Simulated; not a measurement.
**Angle-resolved view of bilayer T-HfS2**

Wanted: the bands by layer, the work function or ionisation potential, and valence spectra of bilayer T-HfS2.

Calculated with an electronic-structure code; DFT, PBEsol, plane-wave PAW, default files, scalar-relativistic, in the first sound run; inputs show where later runs differ.

## 1. Set-up

The cell holds 6 atoms: 4 S and 2 Hf. Its edges and angles: a = 3.640 Å, b = 3.640 Å, c = 23.914 Å, α = 90.0°, β = 90.0°, γ = 120.0°. It derives from HfS2. How the cell was made: sheets cut from a layered crystal; 2 sheets. Regions: L1, 1 atom (1 S); L2, 1 atom (1 Hf); L3, 1 atom (1 S); rest, 3 atoms (2 S and 1 Hf). Vacuum lies along c.

## 2. Relaxation

Levels and vacuum steps follow bond lengths, so the atoms are relaxed first. A dispersion term is on, which sets the spacing of the sheets.

Input file input.yaml:

```yaml
crystal:
  lattice:
    - [3.63966418, 0.0, 0.0]
    - [-1.81983209, 3.152041641, 0.0]
    - [0.0, 0.0, 23.9143686843]
  atoms:
    - { symbol: S, position: [0.333333333, 0.666666667, 0.686381016] }
    - { symbol: Hf, position: [0.0, 0.0, 0.62660929] }
    - { symbol: S, position: [0.666666667, 0.333333333, 0.566837563] }
    - { symbol: S, position: [0.333333333, 0.666666667, 0.433162437] }
    - { symbol: Hf, position: [0.0, 0.0, 0.37339071] }
    - { symbol: S, position: [0.666666667, 0.333333333, 0.313618984] }
kpoints:
  mp_grid: { grid: [6, 6, 1] }
scf:
  occupations: { method: fermi_dirac, width: 0.02 }
  n_extra_bands: 8
hamiltonian:
  xc: pbesol
  pseudopotentials: { kind: paw }
  dispersion: d3bj
output:
  forces: true
  write_potential: true
  volumetric_format: []
relax:
  f_tol: 0.03
  max_steps: 45
```

Started as:

```
> dft run input.yaml --threads 4 --pin off --max-ram 10240MiB --backend cpu --events-out ev --progress --plain --runs-dir out
```

Numbers of over 12 decimals in the logs are rounded to 6 here.

The program printed:

```text
scf.n_extra_bands = 8 over 38 filled bands (N_el = 76.0): the run solves 46 bands
Engine: dft, x86_64-unknown-linux-gnu
Pseudopotentials: kind: paw
Pseudopotential: S, paw, valence charge 6, recommended cutoff 420 eV (normal), S.paw
Pseudopotential: Hf, paw, valence charge 26, recommended cutoff 420 eV (normal), Hf.paw
Functional definition: PBEsol
  exchange = pbesol_x
  correlation = pbesol_c
Crystal: 6 atoms, lattice volume = 274.355 Å³
Basis set: ecut = 420 eV, 5275 PW (Γ), exchange–correlation on 50×50×320 points (8 copies of the dense FFT grid, shifted against one another)
Bands: 46, of which v1, the nominal top of the filled ones, is band 38 counted from 1 (37 counted from 0)
Symmetry: 12 space group operations
Space group: P-3m1 (ITA 164), of the structure as read, at distance tolerance 6.5e-5 Å
k-points: 7 of 36
Non-local potential: S, projectors of the file, l = 0: 2, l = 1: 2, l = 2: 2
Non-local potential: Hf, projectors of the file, l = 0: 3, l = 1: 2, l = 2: 2, l = 3: 3
PAW form: soft (Blöchl's): semilocal exchange-correlation on the pseudo side does not see the compensation charge
PAW frozen core: S, regenerated for the run's functional, and the local potential with it (the file was generated under x = pbe(κ = 0.804, μ = 0.219515), c = pbe(β = 0.066725))
PAW frozen core: Hf, regenerated for the run's functional, and the local potential with it (the file was generated under x = pbe(κ = 0.804, μ = 0.219515), c = pbe(β = 0.066725))
PAW one-centre angular grid: S, 110 points (default); XC on 64 Gauss nodes
PAW one-centre angular grid: Hf, 590 points (default); XC on 64 Gauss nodes
Initial density: superposition of atomic densities (neutral atoms: chi_scale 0, normalization atom), corrected by the library's trained network
Initial wavefunctions: pseudopotential atomic-orbital guess
Functional: x = pbesol(κ = 0.804, μ = 0.123457), c = pbesol(β = 0.046)
SCF iter   1: F=—  HF=-34746.500664 eV  |F-HF|=—  |Δ(HF+E_count)|=         —  Δρ=3.79e-3  dr2=8.11e-2  ethr=1.77e-3  ⟨swp⟩=8.4  Hψ=1317  notcnv=0  defer=1
preconditioner: auto → Resta (q_TF=auto, 2.203 Å⁻¹)  ε∞=3.2  [insulator: Δε(μ)=1.085 eV  Ē_g=11.621 eV  σ=0.020 eV  W_gap=1.00  n_scr=58 (ndim 8)  ℏωp=17.4 eV  f_vac=0.510  D(μ)=0.00/eV (n_scr^D=0)  ε∞_Penn≈3.2  vacuum switching on, ρ_ref=9.8e-3 e/Å³]
SCF iter   2: F=—  HF=-34746.484772 eV  |F-HF|=—  |Δ(HF+E_count)|=   1.59e-2  Δρ=9.50e-4  dr2=3.20e-3  ethr=1.07e-4  ⟨swp⟩=3.0  Hψ=610  notcnv=0  defer=16
SCF iter   3: F=—  HF=-34746.485083 eV  |F-HF|=—  |Δ(HF+E_count)|=   3.11e-4  Δρ=5.63e-4  dr2=8.35e-4  ethr=4.21e-6  ⟨swp⟩=2.0  Hψ=546  notcnv=0  defer=16
SCF iter   4: F=—  HF=-34746.485357 eV  |F-HF|=—  |Δ(HF+E_count)|=   2.75e-4  Δρ=2.59e-4  dr2=3.11e-4  ethr=1.10e-6  ⟨swp⟩=2.0  Hψ=510  notcnv=0  defer=16
SCF iter   5: F=—  HF=-34746.485442 eV  |F-HF|=—  |Δ(HF+E_count)|=   8.51e-5  Δρ=6.86e-5  dr2=3.18e-5  ethr=4.10e-7  ⟨swp⟩=2.0  Hψ=382  notcnv=0  defer=16
SCF iter   6: F=-34746.485448 eV  HF=-34746.485444 eV  |F-HF|=3.80e-6  |Δ(HF+E_count)|=   1.85e-6  Δρ=3.22e-5  dr2=3.33e-6  ethr=2.96e-8  ⟨swp⟩=12.0  Hψ=3276  notcnv=0
SCF 1 converged in 6 iterations: F = -34746.485448 eV  dr2 = 3.33e-6
  greatest PAW one-centre occupation: 0.998 electrons in one spin orbital (limit 2), on the Hf atom at site 4 (counted from 0), in its partial waves of l = 3
relax step   1: F+E_penalty+E_count = -34746.48544807 eV  Δ(F+E_penalty+E_count) = +0.000e0 eV  max|allowed force component| = 9.806e-2 eV/Å  Δτ_max = 0.0000 Å  (6 SCF iters, dr2 threshold 2.25e-5 eV, accepted)
Initial density: handed on by an earlier stage of this run
Initial wavefunctions: those handed on with the density
iter 1 solved again at ethr=4.10e-4 eV; its pass at ethr=3.10e-3 eV (dr2=3.12e-1 eV) is discarded
SCF iter   1: F=—  HF=-34746.587823 eV  |F-HF|=—  |Δ(HF+E_count)|=         —  Δρ=1.11e-2  dr2=3.19e-1  ethr=4.10e-4  ⟨swp⟩=1.7  Hψ=1375  notcnv=0  defer=14
preconditioner: auto → Resta (q_TF=auto, 2.203 Å⁻¹)  ε∞=3.2  [insulator: Δε(μ)=1.215 eV  Ē_g=11.652 eV  σ=0.020 eV  W_gap=1.00  n_scr=58 (ndim 8)  ℏωp=17.4 eV  f_vac=0.523  D(μ)=0.00/eV (n_scr^D=0)  ε∞_Penn≈3.2  vacuum switching on, ρ_ref=9.8e-3 e/Å³]
SCF iter   2: F=—  HF=-34746.547874 eV  |F-HF|=—  |Δ(HF+E_count)|=   3.99e-2  Δρ=5.35e-3  dr2=9.76e-2  ethr=4.10e-4  ⟨swp⟩=3.0  Hψ=434  notcnv=0  defer=14
SCF iter   3: F=—  HF=-34746.539268 eV  |F-HF|=—  |Δ(HF+E_count)|=   8.61e-3  Δρ=3.34e-3  dr2=3.64e-2  ethr=1.28e-4  ⟨swp⟩=3.1  Hψ=468  notcnv=0  defer=15
SCF iter   4: F=—  HF=-34746.536114 eV  |F-HF|=—  |Δ(HF+E_count)|=   3.15e-3  Δρ=3.81e-4  dr2=3.01e-4  ethr=4.78e-5  ⟨swp⟩=3.0  Hψ=509  notcnv=0  defer=16
SCF iter   5: F=—  HF=-34746.536151 eV  |F-HF|=—  |Δ(HF+E_count)|=   3.71e-5  Δρ=1.09e-4  dr2=2.03e-5  ethr=3.97e-7  ⟨swp⟩=2.4  Hψ=554  notcnv=0  defer=16
SCF iter   6: F=—  HF=-34746.536096 eV  |F-HF|=—  |Δ(HF+E_count)|=   5.49e-5  Δρ=2.43e-5  dr2=3.50e-6  ethr=2.67e-8  ⟨swp⟩=2.0  Hψ=572  notcnv=0  defer=16
SCF iter   7: F=—  HF=-34746.536096 eV  |F-HF|=—  |Δ(HF+E_count)|=   3.09e-8  Δρ=9.29e-6  dr2=4.84e-7  ethr=4.61e-9  ⟨swp⟩=2.0  Hψ=432  notcnv=0  defer=16
SCF iter   8: F=-34746.536096 eV  HF=-34746.536096 eV  |F-HF|=8.50e-8  |Δ(HF+E_count)|=   7.89e-8  Δρ=3.06e-6  dr2=3.75e-8  ethr=1.32e-10  ⟨swp⟩=10.6  Hψ=2556  notcnv=0
SCF 2 converged in 8 iterations: F = -34746.536096 eV  dr2 = 3.75e-8
relax step   2: F+E_penalty+E_count = -34746.53609570 eV  Δ(F+E_penalty+E_count) = -5.065e-2 eV  max|allowed force component| = 4.217e-2 eV/Å  Δτ_max = 0.1908 Å  (8 SCF iters, accepted)
iter 1 solved again at ethr=3.71e-4 eV; its pass at ethr=3.10e-3 eV (dr2=2.82e-1 eV) is discarded
SCF iter   1: F=—  HF=-34746.563114 eV  |F-HF|=—  |Δ(HF+E_count)|=         —  Δρ=1.08e-2  dr2=2.90e-1  ethr=3.71e-4  ⟨swp⟩=2.0  Hψ=1354  notcnv=0  defer=14
preconditioner: auto → Resta (q_TF=auto, 2.203 Å⁻¹)  ε∞=3.2  [insulator: Δε(μ)=1.156 eV  Ē_g=11.656 eV  σ=0.020 eV  W_gap=1.00  n_scr=58 (ndim 8)  ℏωp=17.4 eV  f_vac=0.537  D(μ)=0.00/eV (n_scr^D=0)  ε∞_Penn≈3.2  vacuum switching on, ρ_ref=9.9e-3 e/Å³]
SCF iter   2: F=—  HF=-34746.526634 eV  |F-HF|=—  |Δ(HF+E_count)|=   3.65e-2  Δρ=5.19e-3  dr2=9.06e-2  ethr=3.71e-4  ⟨swp⟩=3.0  Hψ=432  notcnv=0  defer=14
SCF iter   3: F=—  HF=-34746.518852 eV  |F-HF|=—  |Δ(HF+E_count)|=   7.78e-3  Δρ=3.23e-3  dr2=3.54e-2  ethr=1.19e-4  ⟨swp⟩=3.1  Hψ=485  notcnv=0  defer=16
SCF iter   4: F=—  HF=-34746.515664 eV  |F-HF|=—  |Δ(HF+E_count)|=   3.19e-3  Δρ=3.65e-4  dr2=2.44e-4  ethr=4.66e-5  ⟨swp⟩=3.3  Hψ=548  notcnv=0  defer=16
SCF iter   5: F=—  HF=-34746.515770 eV  |F-HF|=—  |Δ(HF+E_count)|=   1.06e-4  Δρ=1.10e-4  dr2=1.60e-5  ethr=3.21e-7  ⟨swp⟩=2.0  Hψ=552  notcnv=0  defer=16
SCF iter   6: F=—  HF=-34746.515786 eV  |F-HF|=—  |Δ(HF+E_count)|=   1.57e-5  Δρ=1.59e-5  dr2=1.55e-6  ethr=2.11e-8  ⟨swp⟩=2.0  Hψ=544  notcnv=0  defer=16
SCF iter   7: F=—  HF=-34746.515786 eV  |F-HF|=—  |Δ(HF+E_count)|=   2.41e-8  Δρ=7.64e-6  dr2=2.86e-7  ethr=2.04e-9  ⟨swp⟩=2.6  Hψ=574  notcnv=0  defer=16
SCF iter   8: F=-34746.515786 eV  HF=-34746.515786 eV  |F-HF|=2.73e-8  |Δ(HF+E_count)|=   1.57e-8  Δρ=2.48e-6  dr2=1.95e-8  ethr=1.32e-10  ⟨swp⟩=10.1  Hψ=2532  notcnv=0
SCF 3 converged in 8 iterations: F = -34746.515786 eV  dr2 = 1.95e-8
relax step   3: F+E_penalty+E_count = -34746.51578588 eV  Δ(F+E_penalty+E_count) = +2.031e-2 eV  max|allowed force component| = 2.380e-1 eV/Å  Δτ_max = 0.1821 Å  (8 SCF iters, rejected (line search))
SCF iter   1: F=—  HF=-34746.569761 eV  |F-HF|=—  |Δ(HF+E_count)|=         —  Δρ=7.90e-3  dr2=1.53e-1  ethr=2.02e-3  ⟨swp⟩=4.7  Hψ=845  notcnv=0  defer=8
preconditioner: auto → Resta (q_TF=auto, 2.203 Å⁻¹)  ε∞=3.2  [insulator: Δε(μ)=1.210 eV  Ē_g=11.656 eV  σ=0.020 eV  W_gap=1.00  n_scr=58 (ndim 8)  ℏωp=17.4 eV  f_vac=0.525  D(μ)=0.00/eV (n_scr^D=0)  ε∞_Penn≈3.2  vacuum switching on, ρ_ref=9.9e-3 e/Å³]
SCF iter   2: F=—  HF=-34746.547495 eV  |F-HF|=—  |Δ(HF+E_count)|=   2.23e-2  Δρ=3.84e-3  dr2=4.69e-2  ethr=2.01e-4  ⟨swp⟩=2.9  Hψ=500  notcnv=0  defer=16
SCF iter   3: F=—  HF=-34746.543082 eV  |F-HF|=—  |Δ(HF+E_count)|=   4.41e-3  Δρ=2.33e-3  dr2=1.81e-2  ethr=6.17e-5  ⟨swp⟩=3.0  Hψ=472  notcnv=0  defer=16
SCF iter   4: F=—  HF=-34746.541483 eV  |F-HF|=—  |Δ(HF+E_count)|=   1.60e-3  Δρ=2.92e-4  dr2=3.82e-4  ethr=2.38e-5  ⟨swp⟩=2.6  Hψ=486  notcnv=0  defer=16
SCF iter   5: F=—  HF=-34746.541438 eV  |F-HF|=—  |Δ(HF+E_count)|=   4.50e-5  Δρ=1.23e-4  dr2=5.48e-5  ethr=5.03e-7  ⟨swp⟩=3.0  Hψ=550  notcnv=0  defer=16
SCF iter   6: F=—  HF=-34746.541546 eV  |F-HF|=—  |Δ(HF+E_count)|=   1.08e-4  Δρ=4.43e-5  dr2=3.82e-6  ethr=7.21e-8  ⟨swp⟩=2.0  Hψ=394  notcnv=0  defer=16
SCF iter   7: F=—  HF=-34746.541549 eV  |F-HF|=—  |Δ(HF+E_count)|=   3.66e-6  Δρ=1.44e-5  dr2=7.54e-7  ethr=5.03e-9  ⟨swp⟩=2.0  Hψ=572  notcnv=0  defer=16
SCF iter   8: F=—  HF=-34746.541549 eV  |F-HF|=—  |Δ(HF+E_count)|=   5.24e-7  Δρ=6.27e-6  dr2=1.54e-7  ethr=9.93e-10  ⟨swp⟩=2.0  Hψ=572  notcnv=0  defer=16
SCF iter   9: F=-34746.541549 eV  HF=-34746.541549 eV  |F-HF|=1.92e-9  |Δ(HF+E_count)|=   8.26e-8  Δρ=1.23e-6  dr2=8.36e-9  ethr=1.32e-10  ⟨swp⟩=10.0  Hψ=2385  notcnv=0
SCF 4 converged in 9 iterations: F = -34746.541549 eV  dr2 = 8.36e-9
relax step   4: F+E_penalty+E_count = -34746.54154881 eV  Δ(F+E_penalty+E_count) = -5.453e-3 eV  max|allowed force component| = 2.701e-2 eV/Å  Δτ_max = 0.0511 Å  (9 SCF iters, accepted)
NSCF: frozen V_eff on 7 k-points
the band table was solved once a step of the walk had ended and its energy, with any forces and stress, was formed, with the checks that follow a solve (1684 applications of the Hamiltonian). They found nothing against the state; the energy, forces and stress were not computed again (output.eigenvalues in the input reference)
WARN: The output density's exchange-correlation potential varies sharply where the density is thin. Do not read a vacuum level from v_tot or v_xc, or from such a field of the output density. On a cell that repeats whose density bears no net charge and no dipole along the vacuum's axis use v_es (v_loc + v_h of the components); under efield.dipole_correction with no amplitude use v_es + v_field, which holds any externa [...]
SCF converged after 9 iterations
Free energy (F): -34746.541549 eV
Harris-Foulkes:  -34746.541549 eV  (|F-HF|=1.92e-9)
Internal energy: -34746.541549 eV  (E = F + TS)
E sigma→0 (E₀):  -34746.541549 eV
Fermi energy:    1.667245 eV
--- Per-component energies (eV) ---
  E_band       = -1015.272110
  E_kinetic    = 1268.864225
  E_local      = -75074.093012  (includes V_loc(G=0)·N_el)
  E_nonlocal   = -2361.800694
  E_hartree    = 36604.056678
  E_xc         = -978.983628
  E_vxc        = -880.143967  (∫ρ·V_xc dr)
  E_paw        = -15949.513010  (= ΣΔE_a)
  E_vpaw       = 2823.799448  (= ΣTr[D̂ρ^β])
  E_aug_tail   = 0.000004  (compensation charges beyond the density's cutoff)
  E_ewald      = 21743.667114
  E_disp       = -1.489207  (pairwise vdW)
  E_core_change = 2.749980  (= ΣΔE_core)
  E_smearing   = -0.000000  (= −TS)
  E_closure    = -0.000000  (closes the sum)
  Σ components = -34746.541549   (vs F -34746.541549, Δ=0.00e0)
--- Forces (eV/Å), atoms counted from 1 ---
  atom   1  S      0.00000000    -0.00000000     0.00858992
  atom   2  Hf    -0.00000000     0.00000000    -0.01053213
  atom   3  S      0.00000000     0.00000000    -0.02700606
  atom   4  S     -0.00000000    -0.00000000     0.02700606
  atom   5  Hf     0.00000000    -0.00000000     0.01053213
  atom   6  S      0.00000000     0.00000000    -0.00858992
  max |Σ_I F_I| component: 5.30e-34 eV/Å
--- Band table (eV; the first three rows and the last of 7) ---
  k-point 0: bands = [... 34 lower, 0.9583, 0.9583, 1.0724, 1.0724, 2.9986, 2.9986, 3.0379, 3.0379, ... 4 higher]
  k-point 1: bands = [... 34 lower, 0.3344, 0.3900, 0.4886, 0.9751, 2.8930, 2.9488, 3.8056, 3.8240, ... 4 higher]
  k-point 2: bands = [... 34 lower, -0.1520, -0.0672, 0.0280, 0.4857, 2.4400, 2.4838, 4.6822, 4.7498, ... 4 higher]
  k-point 6: bands = [... 34 lower, -0.9191, -0.6579, -0.6579, -0.5359, 3.6221, 3.7735, 4.5539, 4.5539, ... 4 higher]
--- Relaxed structure (4 steps of the walk, 3 accepted, 0 SCFs on fresh bases) ---
  F+E_penalty+E_count = -34746.54154881 eV   max|allowed force component| = 2.701e-2 eV/Å
  atoms:
    - { symbol: S, position: [0.333333, 0.666667, 0.676265] }
    - { symbol: Hf, position: [-4.721003583417061e-18, 0, 0.616902] }
    - { symbol: S, position: [0.666667, 0.333333, 0.557558] }
    - { symbol: S, position: [0.333333, 0.666667, 0.442442] }
    - { symbol: Hf, position: [4.721003583417058e-18, 0, 0.383098] }
    - { symbol: S, position: [0.666667, 0.333333, 0.323735] }
```

Run time: 5.9 s. Hardware: 4 threads of Intel Xeon 6975P-C (Granite Rapids), shared host; peak memory 0.79 GiB; 20 s of CPU time.

Relaxation path:

```csv
step,energy less that of the first step (eV),largest force component (eV/Å)
1,0.0000,0.0981
2,-0.0506,0.0422
3,-0.0303,0.2380
4,-0.0561,0.0270
```

Relaxation step 3 was tried and not accepted.

The run keeps the 12 symmetry operations that it works with, so distortions that break them were not tested.

The atoms that moved most (Å):

| atom | dx | dy | dz | length |
| --- | --- | --- | --- | --- |
| S6 | 0.000 | 0.000 | 0.242 | 0.242 |
| S1 | 0.000 | 0.000 | -0.242 | 0.242 |
| Hf2 | 0.000 | 0.000 | -0.232 | 0.232 |
| Hf5 | 0.000 | 0.000 | 0.232 | 0.232 |
| S3 | 0.000 | 0.000 | -0.222 | 0.222 |
| S4 | 0.000 | 0.000 | 0.222 | 0.222 |

The relaxed structure:

```cif
data_structure
_symmetry_space_group_name_H-M 'P 1'
_symmetry_Int_Tables_number 1
_cell_length_a 3.6397
_cell_length_b 3.6397
_cell_length_c 23.9144
_cell_angle_alpha 90.000
_cell_angle_beta 90.000
_cell_angle_gamma 120.000
_cell_volume 274.35
loop_
_atom_site_label
_atom_site_type_symbol
_atom_site_fract_x
_atom_site_fract_y
_atom_site_fract_z
_atom_site_occupancy
S1 S 0.33333 0.66667 0.67627 1
Hf2 Hf 0.00000 0.00000 0.61690 1
S3 S 0.66667 0.33333 0.55756 1
S4 S 0.33333 0.66667 0.44244 1
Hf5 Hf 0.00000 0.00000 0.38310 1
S6 S 0.66667 0.33333 0.32373 1
```

A gap read on the k-mesh alone can miss the band edges.

This step gave:

```
free energy                                                         : -34746.5415 eV
Fermi energy                                                        : 1.667 eV
symmetry operations                                                 : 12
gap on the k-mesh                                                   : 1.200 eV
ionisation potential, upper face                                    : 6.365 eV
upper vacuum level less the lowest empty level (Kohn–Sham affinity) : 5.165 eV
ionisation potential, lower face                                    : 6.365 eV
```

The relaxation ends 9.4 meV an atom lower, with a largest force component of 0.027 eV/Å.

[end of part 1 of 3]

[Logs are printed without paths, hosts, clocks, repeated set-up lines and the standing remarks that a program may print on its own settings, such as how far it seeks lower states.]

[Hosts, paths, dates, database ids (printed as entryN), source tags and the programs' standing remarks are cut or masked in the printed files.]

[Maps of the electrostatic potential energy from the program leave out the sawtooth potential of an applied field or a dipole correction, so their vacuum need not be flat; work functions include it.]
